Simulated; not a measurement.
The system is TiCo3, space group P6_3/mmc.

The structure is hexagonal, space group P6_3/mmc (No. 194). The conventional cell has a = 5.039 Å, b = 5.039 Å, c = 4.239 Å, α = 90.00°, β = 90.00°, γ = 120.00°. Nearest to Ti lie 12 Co at 2.52 to 2.60 Å. Co has 8 Co at 2.44 to 2.60 Å and 4 Ti at 2.52 to 2.60 Å nearest. Farther neighbours are not listed.

```
Ti Co
1.0
     5.03897    0.00000    0.00000
    -2.51948    4.36387    0.00000
     0.00000    0.00000    4.23855
Ti Co
2 6
Direct
  0.33333 0.66667 0.25000
  0.66667 0.33333 0.75000
  0.83837 0.16163 0.25000
  0.83837 0.67675 0.25000
  0.32325 0.16163 0.25000
  0.16163 0.83837 0.75000
  0.16163 0.32325 0.75000
  0.67675 0.83837 0.75000
```

Method: LDA; plane-wave spin-polarised DFT, collinear, default PAW files, self-consistent single point. Run with cutoff 420 eV, 8×8×8 k-mesh, Fermi-Dirac occupations, smearing width 0.05 eV, initial order ferro ++++++, supercell matrix ([1, 0, 0], [0, 1, 0], [0, 0, 1]), start orbitals atoms, PAW set soft 2, starting moments 0 0 2 2 2 2 2 2 μB. The run is spin-polarised. Functional: LDA. The cell is a computed entry of a database, at its computed volume; whether it is the phase that this substance takes at low temperature was not checked, so the results belong to this structure alone.

**Question.** Predict the site moment.

The site moments add up to 5.70 μB, near the cell's 5.47 μB; the space between the atoms is polarised against them. Symmetry leaves 2 kinds of site among the 8 atoms, and equivalent atoms carry values of equal size. Of the site moment by atom, the largest in size is 1.03 μB, on Co3.

Site moment by atom:

| atom | site moment (μB) |
| --- | --- |
| Ti1 | -0.24 |
| Ti2 | -0.24 |
| Co3 | 1.03 |
| Co4 | 1.03 |
| Co5 | 1.03 |
| Co6 | 1.03 |
| Co7 | 1.03 |
| Co8 | 1.03 |

Cost of the run (SCF, LDA, spin-polarised, TiCo3, 8 atoms, k-mesh 8×8×8, cutoff 420 eV): 20 s of wall time on 4 threads of Arm Neoverse V1, shared host.

[Logs and program files are shortened in this print: banners, set-up blocks, solver, clock and traceback lines can be left out without a mark of their own.]

[Logs are printed without paths, hosts, clocks, repeated set-up lines and the standing remarks that a program may print on its own settings, such as how far it seeks lower states.]

[Hosts, paths, dates, database ids (printed as entryN), source tags and the programs' standing remarks are cut or masked in the printed files.]

[Where a cell is said to come from a database of computed structures, the database is the Materials Project.]
